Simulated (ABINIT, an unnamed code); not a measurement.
**Ca2H6Ru (Fm-3m): G0W0 with ABINIT, start to end**

Aim: the G0W0 gap of Ca2H6Ru (Fm-3m) on LDA, step by step.

Program: ABINIT 10.8.3. Level of theory: LDA and many-body steps on it, plane waves. Results are calculated unless marked as measured.

## Step 1: Starting point

Symmetry: Fm-3m, No. 225, cubic system. Conventional cell: a = 7.193 Å, b = 7.193 Å, c = 7.193 Å, α = 90.00°, β = 90.00°, γ = 90.00°. Nearest to Ca lie 12 H at 2.54 Å. Nearest to H lie 1 Ru at 1.71 Å and 4 H at 2.41 Å and 4 Ca at 2.54 Å. Nearest to Ru lie 6 H at 1.71 Å. Farther neighbours are not listed.

The cell and positions are those that the Materials Project relaxed with its own functionals (PBE, PBE+U or r2SCAN), kept fixed.

## Step 2: Ground state

This step: ABINIT 10.8.3; DFT, LDA, plane waves, norm-conserving pseudopotentials.

The ground-state density comes first.

The input, run.abi:

```
acell 3*1.0 Angstrom
rprim 
  -0.000000000000 3.596686060000 3.596686060000
  3.596686060000 -0.000000000000 3.596686060000
  3.596686060000 3.596686060000 -0.000000000000
ntypat 3
znucl 20 1 44
natom 9
typat 1 1 2 2 2 2 2 2 3
xred 
  0.750000000000 0.750000000000 0.750000000000
  0.250000000000 0.250000000000 0.250000000000
  0.762900690000 0.762900690000 0.237099310000
  0.237099310000 0.762900690000 0.237099310000
  0.762900690000 0.237099310000 0.237099310000
  0.237099310000 0.237099310000 0.762900690000
  0.762900690000 0.237099310000 0.762900690000
  0.237099310000 0.762900690000 0.762900690000
  0.000000000000 0.000000000000 0.000000000000
pp_dirpath "pseudos"
pseudos "Ca.upf, H.upf, Ru.upf"
ecut 40
ngkpt 6 6 6
nshiftk 1
shiftk 0 0 0
kptopt 1
chksymbreak 0
nband 29
occopt 1
tolvrs 1e-10
nstep 60
prtwf 0
optforces 0
optstress 0
indata_prefix "in"
outdata_prefix "out"
tmpdata_prefix "tmp"
```

Run with:

```sh
$ OMP_NUM_THREADS=1 mpirun -n 4 abinit run.abi > log
```

Numbers of over 12 decimals in the logs are rounded to 6 here.

The log of the run:

```text
.Version 10.8.3 of ABINIT. v10.8.2 released Aug 2026.

 Symmetries : space group Fm -3 m (#225); Bravais cF (face-center cubic)
================================================================================
 Values of the parameters that define the memory need of the present run
     intxc =       0    ionmov =       0      iscf =       7    lmnmax =       6
     lnmax =       6     mgfft =      60  mpssoang =       3    mqgrid =    3001
     natom =       9  nloc_mem =       1    nspden =       1   nspinor =       1
    nsppol =       1      nsym =      48    n1xccc =    2501    ntypat =       3
    occopt =       1   xclevel =       1
-    mband =          29        mffmem =           1         mkmem =           4
       mpw =        7613          nfft =      216000          nkpt =          16
================================================================================
  Rough estimation (10% accuracy) of disk space for files :
================================================================================

--------------------------------------------------------------------------------
------------- Echo of variables that govern the present computation ------------
--------------------------------------------------------------------------------
 -outvars: echo values of preprocessed input variables --------
            acell      1.8897261259E+00  1.8897261259E+00  1.8897261259E+00 Bohr

      chksymbreak           0
             ecut      4.00000000E+01 Hartree
-          fftalg         312

              ixc       -1012
              kpt      0.00000000E+00  0.00000000E+00  0.00000000E+00
                       1.66666667E-01  0.00000000E+00  0.00000000E+00
                       3.33333333E-01  0.00000000E+00  0.00000000E+00
                       5.00000000E-01  0.00000000E+00  0.00000000E+00
                       1.66666667E-01  1.66666667E-01  0.00000000E+00
                       3.33333333E-01  1.66666667E-01  0.00000000E+00
                       5.00000000E-01  1.66666667E-01  0.00000000E+00
                      -3.33333333E-01  1.66666667E-01  0.00000000E+00
                      -1.66666667E-01  1.66666667E-01  0.00000000E+00
   [... 5 further rows ...]
                      -3.33333333E-01  3.33333333E-01  1.66666667E-01
                      -3.33333333E-01  5.00000000E-01  1.66666667E-01
         kptrlatt        6    0    0      0    6    0      0    0    6
          kptrlen      5.76723499E+01
P           mkmem           4
            natom           9
            nband          29
            ngfft          60      60      60
             nkpt          16
            nstep          60
             nsym          48
           ntypat           3
              occ      2.000000  2.000000  2.000000  2.000000  2.000000  2.000000
                       2.000000  2.000000  2.000000  2.000000  2.000000  2.000000
                       2.000000  2.000000  2.000000  2.000000  2.000000  2.000000
                       2.000000  2.000000  2.000000  0.000000  0.000000  0.000000
                       0.000000  0.000000  0.000000  0.000000  0.000000
        optforces           0
        optstress           0
            prtwf           0
            rprim     -0.0000000000E+00  3.5966860600E+00  3.5966860600E+00
[...]
spgroup         225

           tolvrs      1.00000000E-10

             xred      7.5000000000E-01  7.5000000000E-01  7.5000000000E-01
[...]
znucl       20.00000    1.00000   44.00000

================================================================================

 chkinp: Checking input parameters for consistency.

================================================================================
== DATASET  1 ==================================================================
-   mpi_nproc: 4, omp_nthreads: 1 (-1 if OMP is not activated)

--- !DatasetInfo
iteration_state: {dtset: 1, }
dimensions: {natom: 9, nkpt: 16, mband: 29, nsppol: 1, nspinor: 1, nspden: 1, mpw: 7613, }
cutoff_energies: {ecut:  40.0, pawecutdg:  -1.0, }
electrons: {nelect:   4.20000000E+01, charge:   0.00000000E+00, occopt:   1.00000000E+00, tsmear:   1.00000000E-02, }

 Real(R)+Recip(G) space primitive vectors, cartesian coordinates (Bohr,Bohr^-1):
 R(1)=  0.0000000  6.7967516  6.7967516  G(1)= -0.0735646  0.0735646  0.0735646
 R(2)=  6.7967516  0.0000000  6.7967516  G(2)=  0.0735646 -0.0735646  0.0735646
 R(3)=  6.7967516  6.7967516  0.0000000  G(3)=  0.0735646  0.0735646 -0.0735646
 Unit cell volume ucvol=  6.2796320E+02 bohr^3
 Angles (23,13,12)=  6.00000000E+01  6.00000000E+01  6.00000000E+01 degrees

 getcut: wavevector=  0.0000  0.0000  0.0000  ngfft=  60  60  60
         ecut(hartree)=     40.000   => boxcut(ratio)=   2.19250

--- Pseudopotential description ------------------------------------------------
- Ca Generated using ONCVPSP code by D. R. Hamann
- 20.00000  10.00000  180309                  znucl, zion, pspdat
12 -1012 2 -1 1724                            pspcod,pspxc,lmax,lloc,mmax
     nproj     2     2     2
  pspatm : epsatm=   12.51424511
         --- l  ekb(1:nproj) -->
[...]
pspatm: atomic psp has been read  and splines computed

- H Generated using ONCVPSP code by D. R. Hamann
-  1.00000   1.00000  180309                  znucl, zion, pspdat
12 -1012 1 -1 1180                            pspcod,pspxc,lmax,lloc,mmax
     nproj     2     1     0
  pspatm : epsatm=    0.35439867
         --- l  ekb(1:nproj) -->
[...]
1   -0.275071
 pspatm: atomic psp has been read  and splines computed

- Ru Generated using ONCVPSP code by D. R. Hamann
- 44.00000  16.00000  180309                  znucl, zion, pspdat
12 -1012 2 -1 1548                            pspcod,pspxc,lmax,lloc,mmax
     nproj     2     2     2
  pspatm : epsatm=   20.30498890
         --- l  ekb(1:nproj) -->
[...]
pspatm: atomic psp has been read  and splines computed

   1.99331459E+03                                ecore*ucvol(ha*bohr**3)
--------------------------------------------------------------------------------

_setup2: Arith. and geom. avg. npw (full set) are    7588.042    7588.029

================================================================================

--- !BeginCycle
iteration_state: {dtset: 1, }
solver: {iscf: 7, nstep: 60, nline: 4, wfoptalg: 0, }
tolerances: {tolvrs: 1.00E-10, }

     iter   Etot(hartree)      deltaE(h)  residm     vres2
 ETOT  1  -181.97562597564    -1.820E+02 6.975E-02 4.180E+02
 ETOT  2  -181.79006920498     1.856E-01 2.216E-02 3.742E+03
 ETOT  3  -182.14052726700    -3.505E-01 8.996E-03 1.134E+02
 ETOT  4  -182.14979072612    -9.263E-03 8.391E-03 1.971E+00
 ETOT  5  -182.14999532588    -2.046E-04 7.255E-03 1.033E-01
 ETOT  6  -182.14999805545    -2.730E-06 3.856E-03 1.557E-02
 ETOT  7  -182.14999944379    -1.388E-06 2.411E-03 4.214E-04
 ETOT  8  -182.14999948445    -4.065E-08 2.072E-03 1.736E-05
 ETOT  9  -182.14999948604    -1.594E-09 9.332E-04 4.036E-07
 ETOT 10  -182.14999948608    -3.578E-11 2.750E-03 5.157E-08
 ETOT 11  -182.14999948608    -4.974E-12 8.499E-04 1.171E-11

 At SCF step   11       vres2   =  1.17E-11 < tolvrs=  1.00E-10 =>converged.

--- !ResultsGS
iteration_state: {dtset: 1, }
comment   : Summary of ground state results
lattice_vectors:
- [ -0.0000000,   6.7967516,   6.7967516, ]
- [  6.7967516,  -0.0000000,   6.7967516, ]
- [  6.7967516,   6.7967516,  -0.0000000, ]
lattice_lengths: [   9.61206,    9.61206,    9.61206, ]
lattice_angles: [ 60.000,  60.000,  60.000, ] # degrees, (23, 13, 12)
lattice_volume:   6.2796320E+02
convergence: {deltae: -4.974E-12, res2:  1.171E-11, residm:  8.499E-04, diffor:  0.000E+00, }
etotal    :  -1.82149999E+02
entropy   :   0.00000000E+00
fermie    :   1.58071027E-01
cartesian_stress_tensor: null
pressure_GPa: null
xred      :
- [  7.5000E-01,   7.5000E-01,   7.5000E-01, Ca]
- [  2.5000E-01,   2.5000E-01,   2.5000E-01, Ca]
- [  7.6290E-01,   7.6290E-01,   2.3710E-01,  H]
- [  2.3710E-01,   7.6290E-01,   2.3710E-01,  H]
- [  7.6290E-01,   2.3710E-01,   2.3710E-01,  H]
- [  2.3710E-01,   2.3710E-01,   7.6290E-01,  H]
- [  7.6290E-01,   2.3710E-01,   7.6290E-01,  H]
- [  2.3710E-01,   7.6290E-01,   7.6290E-01,  H]
- [  0.0000E+00,   0.0000E+00,   0.0000E+00, Ru]
cartesian_forces: null
force_length_stats: {min: null, max: null, mean: null, }

 Integrated electronic density in atomic spheres:
 ------------------------------------------------
 Atom  Sphere_radius  Integrated_density
[...]
================================================================================

 ----iterations are completed or convergence reached----

 Mean square residual over all n,k,spin=   64.884E-07; max=  84.988E-05
 reduced coordinates (array xred) for    9 atoms
[...]
0.762900690000      0.237099310000      0.237099310000
       0.237099310000      0.237099310000      0.762900690000
       0.762900690000      0.237099310000      0.762900690000
       0.237099310000      0.762900690000      0.762900690000
       0.000000000000      0.000000000000      0.000000000000
 rms dE/dt=  0.0000E+00; max dE/dt=  0.0000E+00; dE/dt below (all hartree)
    1       0.000000000000      0.000000000000      0.000000000000
    2       0.000000000000      0.000000000000      0.000000000000
    3       0.000000000000      0.000000000000      0.000000000000
    4       0.000000000000      0.000000000000      0.000000000000
    5       0.000000000000      0.000000000000      0.000000000000
    6       0.000000000000      0.000000000000      0.000000000000
    7       0.000000000000      0.000000000000      0.000000000000
    8       0.000000000000      0.000000000000      0.000000000000
    9       0.000000000000      0.000000000000      0.000000000000

 cartesian coordinates (angstrom) at end:
    1      5.395029     5.395029     5.395029
[...]
5      1.705544     3.596686     3.596686
    6      3.596686     3.596686     1.705544
    7      3.596686     5.487829     3.596686
    8      5.487829     3.596686     3.596686
    9      0.000000     0.000000     0.000000
 length scales=  1.889726125908  1.889726125908  1.889726125908 bohr
              =  1.000000000000  1.000000000000  1.000000000000 angstroms
 prteigrs : about to open file out_EIG
 Fermi (or HOMO) energy (hartree) =   0.15807   Average Vxc (hartree)=  -0.37664
 Eigenvalues (hartree) for nkpt=  16  k points:
 kpt#   1, nband= 29, wtk=  0.00463, kpt=  0.0000  0.0000  0.0000 (reduced coord)
  -2.42989   -1.33181   -1.33181   -1.33181   -1.26492   -1.26320   -0.57876   -0.57876
  -0.57876   -0.57318   -0.57318   -0.57318   -0.07507    0.02590    0.02590    0.09184
   0.09184    0.09184    0.15321    0.15321    0.15321    0.30747    0.30747    0.37112
   0.40113    0.40114    0.40115    0.44213    0.45430
 prteigrs : prtvol=0 or 1, do not print more k-points.

--- !EnergyTerms
iteration_state     : {dtset: 1, }
comment             : Components of total free energy in Hartree
kinetic             :  6.23200327299279E+01
hartree             :  4.88012421483654E+01
xc                  : -3.36865630874287E+01
Ewald energy        : -1.10165637359960E+02
psp_core            :  3.17425382918028E+00
local_psp           : -1.65949040939845E+02
non_local_psp       :  1.33557131936789E+01
total_energy        : -1.82149999486081E+02
total_energy_eV     : -4.95655399072099E+03
band_energy         : -2.33463055313825E+01

== END DATASET(S) ==============================================================
================================================================================

 -outvars: echo values of variables after computation  --------
           etotal     -1.8214999949E+02
            nband          29
             nkpt          16
          spgroup         225
 [... the other variables as echoed above ...]

 Calculation completed.
```

Elapsed: 50 s, on 4 MPI ranks of Arm Neoverse V1, shared host; peak memory 0.48 GiB; 3.3 min of CPU time.

This step gave:

```yaml
total_energy: -4956.5540 eV
gap: 2.294 eV
k_of_the_valence_top: -0.3333, 0.5, 0.1667
k_of_the_conduction_bottom: 0.5, 0.5, 0
least_direct_gap: 2.299 eV
```

The gap is indirect, with the least direct gap 0.006 eV higher.

(Continued in part 2 of 3.)

[Paths, hosts, dates, memory and timing lines, banners, echoed tables and standing remarks are left out of the program output.]

[Logs are printed without paths, hosts, clocks, repeated set-up lines and the standing remarks that a program may print on its own settings, such as how far it seeks lower states.]

[Runs of the session that timed out or met a known fault of the program may be left out.]

[Hosts, paths, dates, database ids (printed as entryN), source tags and the programs' standing remarks are cut or masked in the printed files.]

[G0W0 gaps are taken among the corrected bands and points alone; a level outside them can change the order at an edge.]

[Where the unnamed code stands beside ABINIT at settings called matched, ABINIT's density can come from a denser mesh and the files from another edition; pairs whose starting gaps differed by over 0.03 eV were left out, so agreement reads better than it is.]
